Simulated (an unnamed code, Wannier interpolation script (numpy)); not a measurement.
# FeCo: Hall response at cheaper and tighter settings, part 2 of 2

Aim: repeat the whole chain for FeCo with tighter settings, and see what each step buys.

unnamed code; PBEsol, plane waves, spinors with spin–orbit coupling; Wannier interpolation.

So far. Step 5 (SCF on spinors, the unnamed code): The run ends ferromagnetic, in the typed pattern. Step 5 (SCF on spinors, the unnamed code): Against the run before, the free energy moves by -678 meV an atom.

## Step 7: Interpolation on dense meshes

Level of this step: Wannier interpolation of PBEsol plane-wave DFT on spinors with spin-orbit coupling, norm-conserving fully relativistic potentials; rigid bands, intrinsic parts; majority spin along the axis (Wannier interpolation script (numpy)).

The script again builds its own model from the overlaps and sums it.

Contents of berry.in:

```
seed = w
model = projections
fermi_energy = 18.59346
temperature = 300
threads = 2
electrons = 17
moments = -0.000 0.000 2.538  0.000 -0.000 1.758
meshes = 12 12 8  30 30 20  42 42 28
reduce_mesh = true
outer_window = 9.36 64.73
frozen_window = 9.36 21.59
subspace_iterations = 15
spread_steps = 150
start = atomic
l_leaves_out = 2 5  # p shells of the metals
broadening = 0.1
plane = -0.5 -0.5 -0.0  1 0 0  0 1 0
plane_points = 61
node_window = 0.2
node_mesh = 14
tight_binding_limit = true
bands_file = bands.tsv
path = 0 0 0  -0.5 0.5 0  -0.37454006 0.62545994 0  0.37454006 0.37454006 0  0 0 0  0 0 0.5
check_window = 1.5
```

Command:

```
> python berry.py berry.in
```

Numbers of over 12 decimals in the logs are rounded to 6 here.

Log:

```text
Wannier interpolation of Berry-phase quantities

 bands 88, functions 36, k-points 144 (6 6 4), neighbours 8
 states in the outer window: 54 to 70; frozen: 20 to 24
 subspace: Omega_I = 20.6753 A^2 after 15 iterations; least singular value of the projections 7.32e-02; spread descent 45 steps; share on the trial orbitals 0.9910
 total spread 33.5400 A^2
   n      centre (A)                     spread (A^2)
   1    1.4167    0.0000    1.9973     1.3544
   2    1.4167    0.0000    1.9973     1.3827
   3    1.4167    0.0000    1.9973     1.5676
   4    1.4167    0.0000    1.9973     1.6231
   5    1.4167    0.0000    1.9973     1.5685
   6    1.4167    0.0000    1.9973     1.6259
[...]
sums are averaged over 8 operations of the point group (4 with time reversal)
 Fermi level of the model for 17 electrons at 300 K: 18.5630 eV (-30 meV from the typed one)

 bands on the path within 1.5 eV of the Fermi level: miss against the run's own, r.m.s. 9.0 meV, largest 63 meV (1175 levels)
 model ready after 19 s

 anomalous Hall conductivity at the Fermi level (S/cm)
   mesh            T = 0: yz          zx          xy    |  T: yz          zx          xy       seconds   points summed
   12   12    8          0.0         0.0      -478.9  |         0.0         0.0      -894.8       1.6      1152
   30   30   20          0.0         0.0     -1276.1  |         0.0         0.0      -934.5       5.0      3888
   42   42   28          0.0         0.0      -751.0  |         0.0         0.0      -790.9      11.5      9216
 mesh 12 12 8: spin Hall z:xy x:yz y:zx    -160.3     288.9     244.8; orbital    2237.7    1106.8    2379.7; Nernst   0.000   0.000   3.608
 mesh 30 30 20: spin Hall z:xy x:yz y:zx    -229.3     668.8     322.1; orbital    2144.4    1264.1    2280.1; Nernst   0.000   0.000   2.255
 mesh 42 42 28: spin Hall z:xy x:yz y:zx    -154.3     839.5     611.5; orbital    2108.9    1138.5    2344.8; Nernst   0.000   0.000   0.347
 without the off-diagonal position elements, mesh 30 30 20, at T:         0.0         0.0      -931.6
 largest part removed by the averaging on the shifted mesh 12 12 8 (noise of model and mesh): ahc 156, shc 86, ohc 579

 at the Fermi level, T = 300 K: states below 17.001, density of states 1.710 /eV a cell
 anomalous Nernst conductivity yz zx xy (A/(m K)):     0.000     0.000     0.347
 plasma energies xx yy zz (eV):    6.457    6.589    6.197
 spin moment of the model (muB):    0.000    0.000    4.395
 orbital moment about the atoms (muB):   0.0000   0.0000   0.1400
 spin Hall conductivity ((hbar/e) S/cm); rows current, columns field
   x         0.0        0.0        0.0
             0.0        0.0      839.5
             0.0     -316.6        0.0
   y         0.0        0.0     -399.3
             0.0        0.0        0.0
           611.5        0.0        0.0
   z         0.0     -154.3        0.0
           129.4        0.0        0.0
             0.0        0.0        0.0
 orbital (atom-centred) Hall conductivity ((hbar/e) S/cm); rows current, columns field
   x         0.0        0.0        0.0
             0.0        0.0     1138.5
             0.0    -2219.9        0.0
   y         0.0        0.0    -2591.8
             0.0        0.0        0.0
          2344.8        0.0        0.0
   z         0.0     2108.9        0.0
         -1865.3        0.0        0.0
             0.0        0.0        0.0
[...]
curvature map on 61 x 61 points: largest |Omega| x y z (A^2)        0.0        0.0      271.2

 touching points of neighbouring bands within 0.2 eV: 24 found (12 s; the search isn't exhaustive)
    k (fractional)              lower band  E-EF (eV)  Chern number
   0.3118   0.3144   0.0000       16      -0.001 line or unresolved
  -0.3500   0.1657  -0.5000       19      -0.040 line or unresolved
   0.1657  -0.3500  -0.5000       19      -0.040 line or unresolved
   0.2572   0.2572  -0.2340       17      -0.021 line or unresolved
   0.2572   0.2572   0.2340       17      -0.021 line or unresolved
  -0.4167   0.2197  -0.5000       17       0.162 line or unresolved
   0.2197  -0.4167  -0.5000       17       0.162 line or unresolved
  -0.0035   0.0152   0.0000       18      -0.002 line or unresolved
   0.3644  -0.1937  -0.5000       17      -0.042 line or unresolved
  -0.1937   0.3644  -0.5000       17      -0.042 line or unresolved
   0.0905   0.2141   0.0000       18      -0.162 line or unresolved
   0.2141   0.0905   0.0000       18      -0.162 line or unresolved
   0.0037   0.0116   0.0000       18       0.016 line or unresolved
   0.1756  -0.3677   0.5000       18       0.008 line or unresolved
  -0.3677   0.1756   0.5000       18       0.008 line or unresolved
   0.2110  -0.3442  -0.5000       19      -0.051 line or unresolved
  -0.3442   0.2110  -0.5000       19      -0.051 line or unresolved
   0.2390  -0.2390   0.1944       18       0.165       +1
  -0.2390   0.2390   0.1944       18       0.165       +1
   0.2390  -0.2390  -0.1944       18       0.165       -1
  -0.2390   0.2390  -0.1944       18       0.165       -1
   0.2931  -0.4287   0.0000       16      -0.081 line or unresolved
  -0.4287   0.2931   0.0000       16      -0.081 line or unresolved
  -0.4771   0.4885   0.0000       15      -0.103 line or unresolved

 done after 57 s
```

It took 58 s on 2 threads of Arm Neoverse V2, shared host; peak memory 0.71 GiB.

Counting electrons on the dense mesh moves the Fermi energy by -30 meV from the typed one; the mesh and smearing of the self-consistent run and the miss of the model all enter. All sums of the script use the moved value.

The model follows the run's bands within 1.5 eV of the Fermi energy to 9.0 meV r.m.s. and 63 meV at worst, inside the 50 and 400 meV that were set as limits.

On the meshes from coarse to fine the Hall conductivity along the spin axis at 300 K reads -895, -934 and -791 S/cm. The last step changes it by about 18 %, so the sum is not converged.

On the meshes from coarse to fine the spin Hall component z:xy at 300 K reads -160, -229 and -154 (hbar/e) S/cm. The last step changes it by about 49 %, so the sum is not converged.

## Step 8: The state with spin–orbit coupling, the unnamed code

The chain is run anew with the cutoff, the self-consistent mesh, the Wannier mesh and the top of the frozen window raised together, so their effects aren't told apart.

Starting order: parallel moments, majority spin along (0.00, 0.00, 1.00).

Contents of input.yaml:

```yaml
crystal:
  lattice:
    - [1.41672541, -2.00724855, 0.0]
    - [1.41672541, 2.00724855, 0.0]
    - [0.0, 0.0, 3.99452023]
  atoms:
    - { symbol: Fe, position: [0.5, 0.5, 0.5], spin: 2.8, spin_axis: [0.0, 0.0, 1.0] }
    - { symbol: Co, position: [0.0, 0.0, 0.0], spin: 2.0, spin_axis: [0.0, 0.0, 1.0] }
kpoints:
  mp_grid: { grid: [11, 11, 7] }
  band_path:
    path:
      - [0.0, 0.0, 0.0]
      - [-0.5, 0.5, 0.0]
      - [-0.3745400597, 0.6254599403, 0.0]
      - [0.3745400597, 0.3745400597, 0.0]
      - [0.0, 0.0, 0.0]
      - [0.0, 0.0, 0.5]
    npoints: 15
scf:
  occupations: { method: fermi_dirac, width: 0.05 }
  n_extra_bands: 21
  max_iter: 120
hamiltonian:
  xc: pbesol
  pseudopotentials: { kind: nc_fr }
magnetization:
  noncollinear: true
  spin_orbit: true
basis:
  ecutwfc: 1310.0
output:
  write_bands: true
  eigenvalues: true
checkpoint:
  write: ck
```

Command:

```
> dft run input.yaml --threads 2 --pin off --max-ram 5120MiB --backend cpu --events-out ev --progress --plain --runs-dir out
```

Log:

```text
[...]
Crystal: 2 atoms, lattice volume = 22.719 Å³
Basis set: ecut = 1310 eV, 2461 PW (Γ)
Bands: 54, of which v1, the nominal top of the filled ones, is band 33 counted from 1 (32 counted from 0)
Symmetry: 4 space group operations + 4 with time reversal
[...]
k-points: 144 of 847 (time reversal used)
Projection manifold: j_resolved (fully-relativistic pseudo-atomic orbitals)
[...]
k-point 0: bands = [... 29 lower, 17.5128, 17.6010, 17.8095, 18.1624, 18.4945, 18.5926, 18.9474, 18.9700, ... 17 higher]
  k-point 1: bands = [... 29 lower, 17.5617, 17.6176, 17.7263, 17.7536, 17.9988, 18.1230, 18.9321, 18.9659, ... 17 higher]
  k-point 2: bands = [... 29 lower, 16.9997, 17.2085, 17.5990, 17.6142, 17.7889, 17.9076, 18.7648, 18.9561, ... 17 higher]
  k-point 143: bands = [... 29 lower, 17.6801, 18.2110, 18.2176, 18.6017, 19.2480, 19.5925, 20.9623, 21.5008, ... 17 higher]
[key lines of the parts left out:]
SCF converged after 15 iterations
Magnetization: |M| = 4.3271 μB,  M = (-0.0000, +0.0000, +4.3271) μB
Free energy (F): -7565.005224 eV
Fermi energy:    18.571366 eV
```

Elapsed: 2.4 min, on 2 threads; peak memory 1.2 GiB.

Read from the output:

* Fermi energy: 18.57 eV
* magnetization: 4.327 μB

The run ends ferromagnetic, in the typed pattern.

Against the run before, the free energy moves by -93 meV an atom.

## Step 9: The Wannier set

The Wannier step is made anew for this run.

Trial orbitals: Fe 4s, Fe 4p, Fe 3d, Co 4s, Co 4p and Co 3d (36 spinor functions). The windows are counted from the Fermi energy of the run before: outer to 48.0 eV above it, frozen to 4.0 eV.

input.yaml, the sections that differ from step 8:

```yaml
kpoints:
  mp_grid: { grid: [11, 11, 7] }
checkpoint:
  read: ck
  post_process_only: true
output:
  wannier:
    kmesh: [7, 7, 4]
    projections:
      - { species: Fe, l: s, shell: 4 }
      - { species: Fe, l: p, shell: 4 }
      - { species: Fe, l: d, shell: 3 }
      - { species: Co, l: s, shell: 4 }
      - { species: Co, l: p, shell: 4 }
      - { species: Co, l: d, shell: 3 }
    seedname: w
    disentanglement:
      window: [9.36, 66.57]
      frozen_window: [9.36, 22.57]
      conv_tol: 1.0e-07
      mix: 0.5
    minimise: true
    conv_tol: 1.0e-05
    max_iter: 1500
    write_tb: true
    ahc: { kmesh: [21, 21, 12], sigma_tolerance_s_per_cm: 25.0 }
# crystal, scf, hamiltonian, magnetization, basis: as in step 8
```

Log:

```text
Fe: the file doesn't list 4p, so it is added from the neutral free atom
Co: the file doesn't list 4p, so it is added from the neutral free atom
[...]
Crystal: 2 atoms, lattice volume = 22.719 Å³
Basis set: ecut = 1310 eV, 2461 PW (Γ)
Bands: 54, of which v1, the nominal top of the filled ones, is band 33 counted from 1 (32 counted from 0)
Symmetry: 4 space group operations + 4 with time reversal
[...]
k-point 0: bands = [... 29 lower, 17.5128, 17.6010, 17.8095, 18.1624, 18.4945, 18.5926, 18.9474, 18.9700, ... 17 higher]
  k-point 1: bands = [... 29 lower, 17.5617, 17.6176, 17.7263, 17.7536, 17.9988, 18.1230, 18.9321, 18.9659, ... 17 higher]
  k-point 2: bands = [... 29 lower, 16.9997, 17.2085, 17.5990, 17.6142, 17.7889, 17.9076, 18.7648, 18.9561, ... 17 higher]
  k-point 143: bands = [... 29 lower, 17.6801, 18.2110, 18.2176, 18.6017, 19.2480, 19.5925, 20.9623, 21.5008, ... 17 higher]
[...]
[key lines of the parts left out:]
Magnetization: |M| = 4.3271 μB,  M = (-0.0000, -0.0000, +4.3271) μB
Free energy (F): -7565.005224 eV
Fermi energy:    18.571366 eV
```

The job ended after 7.5 min (2 threads; peak memory 2.7 GiB).

Read from the output:

| Quantity | Value |
| --- | --- |
| gauge-invariant spread | 20.53 Å² |
| total spread | 25.44 Å² |
| line searches of the spread | 37 |
| subspace iterations | 97 |
| mean miss of frozen states between mesh points | 0.003646 eV |

The run warns that some states missed the solver's threshold; the test on the path below shows whether that reached the model.

## Step 10: Interpolation on dense meshes

The script again builds its own model from the overlaps and sums it.

Contents of berry.in:

```
seed = w
model = projections
fermi_energy = 18.57137
temperature = 300
threads = 2
electrons = 17
moments = 0.000 -0.000 2.547  -0.000 0.000 1.764
meshes = 14 14 8  28 28 16  42 42 24
reduce_mesh = true
outer_window = 9.36 65.52
frozen_window = 9.36 22.57
subspace_iterations = 15
spread_steps = 150
start = atomic
broadening = 0.2
plane = -0.0 -0.5 -0.5  0 1 0  0 0 1
plane_points = 61
node_window = 0.2
node_mesh = 14
tight_binding_limit = true
bands_file = bands.tsv
path = 0 0 0  -0.5 0.5 0  -0.37454006 0.62545994 0  0.37454006 0.37454006 0  0 0 0  0 0 0.5
check_window = 1.5
```

Command:

```
> python berry.py berry.in
```

Log:

```text
Wannier interpolation of Berry-phase quantities

 bands 88, functions 36, k-points 196 (7 7 4), neighbours 8
 states in the outer window: 57 to 71; frozen: 20 to 24
 subspace: Omega_I = 20.7436 A^2 after 15 iterations; least singular value of the projections 7.19e-02; spread descent 18 steps; share on the trial orbitals 0.9913
 total spread 33.7444 A^2
   n      centre (A)                     spread (A^2)
   1    1.4167    0.0000    1.9973     1.3984
   2    1.4167    0.0000    1.9973     1.4314
   3    1.4167    0.0000    1.9973     1.5791
   4    1.4167    0.0000    1.9973     1.6347
   5    1.4167    0.0000    1.9973     1.5800
   6    1.4167    0.0000    1.9973     1.6317
[...]
sums are averaged over 8 operations of the point group (4 with time reversal)
 Fermi level of the model for 17 electrons at 300 K: 18.5672 eV (-4 meV from the typed one)

 bands on the path within 1.5 eV of the Fermi level: miss against the run's own, r.m.s. 5.7 meV, largest 35 meV (1176 levels)
 model ready after 17 s

 anomalous Hall conductivity at the Fermi level (S/cm)
   mesh            T = 0: yz          zx          xy    |  T: yz          zx          xy       seconds   points summed
   14   14    8          0.0         0.0      -486.7  |         0.0         0.0      -564.6       2.2      1568
   28   28   16          0.0         0.0     -1101.0  |         0.0         0.0      -914.6       5.7      4116
   42   42   24          0.0         0.0     -1451.1  |         0.0         0.0      -834.1      12.9     10192
 mesh 14 14 8: spin Hall z:xy x:yz y:zx     -30.9    1032.8     233.0; orbital    2108.6     704.6    2277.3; Nernst   0.000   0.000   2.762
 mesh 28 28 16: spin Hall z:xy x:yz y:zx    -232.8     557.0     320.1; orbital    2014.5     633.9    2261.9; Nernst   0.000   0.000  -1.390
 mesh 42 42 24: spin Hall z:xy x:yz y:zx    -159.8     970.3     581.6; orbital    1889.7     679.6    2260.4; Nernst   0.000   0.000  -0.138
 without the off-diagonal position elements, mesh 28 28 16, at T:         0.0         0.0      -911.7
 largest part removed by the averaging on the shifted mesh 14 14 8 (noise of model and mesh): ahc 42, shc 259, ohc 221

 at the Fermi level, T = 300 K: states below 16.998, density of states 1.708 /eV a cell
 anomalous Nernst conductivity yz zx xy (A/(m K)):     0.000     0.000    -0.138
 plasma energies xx yy zz (eV):    6.606    6.693    6.115
 spin moment of the model (muB):    0.000    0.000    4.399
 orbital moment about the atoms (muB):   0.0000   0.0000   0.1410
 spin Hall conductivity ((hbar/e) S/cm); rows current, columns field
   x         0.0        0.0        0.0
             0.0        0.0      970.3
             0.0     -338.6        0.0
   y         0.0        0.0     -325.9
             0.0        0.0        0.0
           581.6        0.0        0.0
   z         0.0     -159.8        0.0
           119.0        0.0        0.0
             0.0        0.0        0.0
 orbital (atom-centred) Hall conductivity ((hbar/e) S/cm); rows current, columns field
   x         0.0        0.0        0.0
             0.0        0.0      679.6
             0.0    -2302.4        0.0
   y         0.0        0.0    -2342.2
             0.0        0.0        0.0
          2260.4        0.0        0.0
   z         0.0     1889.7        0.0
         -1777.9        0.0        0.0
             0.0        0.0        0.0
[...]
curvature map on 61 x 61 points: largest |Omega| x y z (A^2)       33.1        3.5       71.4

 touching points of neighbouring bands within 0.2 eV: 29 found (16 s; the search isn't exhaustive)
    k (fractional)              lower band  E-EF (eV)  Chern number
   0.1669  -0.3539  -0.5000       19      -0.021 line or unresolved
  -0.3539   0.1669  -0.5000       19      -0.021 line or unresolved
   0.3213   0.3254   0.0000       16       0.109 line or unresolved
   0.2565   0.2565  -0.2435       17       0.013 line or unresolved
   0.2565   0.2565   0.2435       17       0.013 line or unresolved
   0.0901   0.2144   0.0000       18      -0.157 line or unresolved
   0.2144   0.0901   0.0000       18      -0.157 line or unresolved
  -0.0019   0.0144   0.0000       18      -0.004 line or unresolved
  -0.0156   0.0064   0.0000       18      -0.017 line or unresolved
   0.4990   0.0269   0.4777       16      -0.015 line or unresolved
   0.0269   0.4990   0.4777       16      -0.015 line or unresolved
  -0.1961   0.3744   0.5000       17       0.011 line or unresolved
   0.3744  -0.1961   0.5000       17       0.011 line or unresolved
   0.3153  -0.4493   0.0000       16       0.185 line or unresolved
  -0.4493   0.3153   0.0000       16       0.185 line or unresolved
   0.1712  -0.3714   0.5000       18       0.032 line or unresolved
  -0.3714   0.1712   0.5000       18       0.032 line or unresolved
   0.0928  -0.0515   0.5000       19      -0.164 line or unresolved
  -0.0515   0.0928   0.5000       19      -0.164 line or unresolved
   0.0021  -0.2815   0.0000       18       0.165 line or unresolved
  -0.2815   0.0021   0.0000       18       0.165 line or unresolved
  -0.3566   0.1826  -0.5000       19      -0.029 line or unresolved
   0.1826  -0.3566  -0.5000       19      -0.029 line or unresolved
  -0.2391   0.2391  -0.1894       18       0.185       -1
   0.2391  -0.2391  -0.1894       18       0.185       -1
  -0.2391   0.2391   0.1894       18       0.185       +1
   0.2391  -0.2391   0.1894       18       0.185       +1
  -0.1856   0.3556  -0.5000       19      -0.033 line or unresolved
   0.3556  -0.1856  -0.5000       19      -0.033 line or unresolved

 done after 65 s
```

Elapsed: 66 s, on 2 threads; peak memory 0.95 GiB.

The model follows the run's bands within 1.5 eV of the Fermi energy to 5.7 meV r.m.s. and 35 meV at worst, inside the 50 and 400 meV that were set as limits.

On the meshes from coarse to fine the Hall conductivity along the spin axis at 300 K reads -565, -915 and -834 S/cm. The last step changes it by about 10 %.

On the meshes from coarse to fine the spin Hall component z:xy at 300 K reads -31, -233 and -160 (hbar/e) S/cm. The last step changes it by about 46 %, so the sum is not converged.

## Step 11: Trends

```tsv
run	Hall conductivity along the spin axis (S/cm)	spin Hall conductivity ((hbar/e) S/cm)	miss along the path near the Fermi energy, r.m.s. (eV)	core-minutes
910 eV, SCF 7×7×4, Wannier 5×5×3	-850	-154	0.0247	9.3
1040 eV, SCF 9×9×5, Wannier 6×6×4	-791	-154	0.00897	14
1310 eV, SCF 11×11×7, Wannier 7×7×4	-834	-160	0.00571	22
```

The runs together. Table of anomalous Hall conductivity by shift of the Fermi energy, zero at the neutral filling:

```tsv
shift of the Fermi energy (eV)	910 eV, SCF 7×7×4, Wannier 5×5×3 (S/cm)	1040 eV, SCF 9×9×5, Wannier 6×6×4 (S/cm)	1310 eV, SCF 11×11×7, Wannier 7×7×4 (S/cm)
-1.50	-385	-369	-137
-1.40	-515	-514	-454
-1.30	-817	-611	-572
-1.20	-1046	-860	-719
-1.10	-764	-796	-264
-1.00	190	-725	-616
-0.90	-393	-502	-608
-0.80	-689	-956	-1688
-0.65	-830	-705	-1279
-0.55	-588	-576	-1026
-0.45	-780	-766	-1031
-0.35	-560	-557	-608
-0.25	-486	-620	-722
-0.15	-486	-548	-558
-0.05	-745	-738	-771
0.00	-850	-791	-834
0.05	-909	-792	-788
0.15	-1261	-782	-752
0.25	-640	-601	-649
0.35	-261	-291	-498
0.45	-76.1	-212	-374
0.55	-214	-226	-205
0.65	-401	-376	-345
0.80	-271	-363	-318
0.90	-140	-166	-139
1.00	-44.6	-15.8	-93.6
1.10	-87	-22.3	-18.3
1.20	323	192	152
1.30	-103	-65.8	-97.9
1.40	-118	-186	-202
1.50	233	410	694
```

## Step 12: Results

```json
{"Hall conductivity along the spin axis, 910 eV, SCF 7×7×4, Wannier 5×5×3": "-850 S/cm", "Hall conductivity along the spin axis, 1040 eV, SCF 9×9×5, Wannier 6×6×4": "-791 S/cm, in doubt", "Hall conductivity along the spin axis, 1310 eV, SCF 11×11×7, Wannier 7×7×4": "-834 S/cm"}
```

In words: From the first to the last of the runs compared the Hall conductivity along the spin axis goes from -850 to -834 S/cm, at 2.4 times the cost; the last two runs differ by about 43, less than the last mesh step of their own sums (144), so at the Fermi energy no effect of these settings is shown. In doubt for 910 eV, SCF 7×7×4, Wannier 5×5×3: the spin Hall value (not converged in the mesh; on the coarsest mesh the averaging over the point group removed a part that isn't small against it). In doubt for 1040 eV, SCF 9×9×5, Wannier 6×6×4: the Hall value (not converged in the mesh) and the spin Hall value (not converged in the mesh; on the coarsest mesh the averaging over the point group removed a part that isn't small against it). In doubt for 1310 eV, SCF 11×11×7, Wannier 7×7×4: the spin Hall value (not converged in the mesh; on the coarsest mesh the averaging over the point group removed a part that isn't small against it). The key l_leaves_out is set in some of the runs alone, so the orbital Hall values in their logs rest on different operators. The spin Hall value goes -154? → -154? → -160? (? marks a value in doubt). The net moment goes 4.40 → 4.31 → 4.33 μB, and the miss along the path 25 → 9.0 → 5.7 meV. Only the intrinsic part is computed; wherever there are carriers, scattering adds side-jump and skew parts of either sign. The typed magnetic state was kept; it was not shown to be the lowest, and a real sample may order otherwise. The cell comes from a database of computed structures and need not be a phase that has been made.

[Logs and program files are shortened in this print: banners, set-up blocks, solver, clock and traceback lines can be left out without a mark of their own.]

[Logs are printed without paths, hosts, clocks, repeated set-up lines and the standing remarks that a program may print on its own settings, such as how far it seeks lower states.]

[Hosts, paths, dates, database ids (printed as entryN), source tags and the programs' standing remarks are cut or masked in the printed files.]

[Where a cell is said to come from a database of computed structures, the database is the Materials Project.]

[Lattice constants of own cells that a recipe calls measured were typed without a cited source.]
